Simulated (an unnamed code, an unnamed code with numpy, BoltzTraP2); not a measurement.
# LiBr: Seebeck coefficient, 600 K against p-type doping, fitted and tested on a withheld row

System: LiBr, 2 Li and 2 Br in the cell, space group P6_3mc. Cell as run: a = 4.046, b = 4.046, c = 6.483 Å, angles 90.0, 90.0, 120.0°, 4 atoms. From the study “Carriers in LiBr”.

Method: DFT LDA, scalar-relativistic, plane waves, PAW (unnamed code). Settings shared by all rows: cutoff 420 eV. Semilocal functionals usually give gaps that are too small, and light masses that are too light along with them. Spin–orbit coupling is left out, which can shift and split bands of the heavier elements.

Boltzmann transport in rigid bands with a constant relaxation time, without phonon drag. Mean of the diagonal.

Results; the value marked ? is withheld:

```
p-type doping (cm⁻³)  Seebeck coefficient, 600 K (μV/K)
            1.000e17                              949.8
            1.000e18                              751.4
            3.000e18                                  ?
            1.000e19                              553.4
            3.000e19                              459.8
            1.000e20                              359.3
            3.000e20                              272.7
            1.000e21                              187.6
```

Q: Fit the rows given and predict the Seebeck coefficient, 600 K at p-type doping = 3.000e18 cm⁻³.

**Law.** For a non-degenerate semiconductor the Seebeck coefficient moves by (k/e) ln 10 = 198 μV/K for each decade of carriers, a straight line in log10 n. Only rows with |S| over 200 μV/K (a picked bound, near the onset of degeneracy) and past any maximum of |S| are used. In symbols, S = c0 + c1 log10 n, with Seebeck coefficient, 600 K in μV/K.

**Fit.** Least squares on 6 rows: the means are 18.9923 for log10 n and 557.733 for the value; the sums about the means are Sxx = 8.40871 and Sxy = -1643.94. So c1 = Sxy/Sxx = -195.505 and c0 = 557.733 − c1 × 18.9923 = 4270.82.

| p-type doping (cm⁻³) | log10 n | computed | fit | computed − fit |
| --- | --- | --- | --- | --- |
| 1.000e17 | 17 | 949.8 | 947.23 | 2.57 |
| 1.000e18 | 18 | 751.4 | 751.73 | -0.33 |
| 1.000e19 | 19 | 553.4 | 556.22 | -2.82 |
| 3.000e19 | 19.477 | 459.8 | 462.97 | -3.17 |
| 1.000e20 | 20 | 359.3 | 360.72 | -1.42 |
| 3.000e20 | 20.477 | 272.7 | 267.46 | 5.24 |

The slope is -196 μV/K a decade, 99 % of the non-degenerate 198.

**Prediction.** At p-type doping = 3.000e18 cm⁻³, log10 n = 18.477, so the law predicts 658.47 μV/K. The computed value is 656.8 μV/K, 1.67 below the prediction (0.3 % of it). The row lies between fitted rows, so this is an interpolation. The miss is smaller than the rms residual of the fit, 3.00.

Wall times in the study that this comes from, which may hold more runs than are used here (unnamed code, LDA, LiBr, 4 atoms, k-mesh 6×6×4, cutoff 420 eV), all on 2 threads of Arm Neoverse V2, shared host:

| run | dense mesh | runs | wall time |
| --- | --- | --- | --- |
| SCF | – | 1 | 1.2 s |
| cell relaxation | – | 2 | 5.2 to 6.3 s each |
| SCF, dense-mesh levels and bands, from a saved state | 18×18×10 | 1 | 15 s |
| SCF and states at listed k-points, from a saved state | – | 1 | 7.4 s |

[Launcher and loader lines and one remark on files are left out of these logs.]

[Logs are printed without paths, hosts, clocks, repeated set-up lines and the standing remarks that a program may print on its own settings, such as how far it seeks lower states.]

[Hosts, paths, dates, database ids (printed as entryN), source tags and the programs' standing remarks are cut or masked in the printed files.]
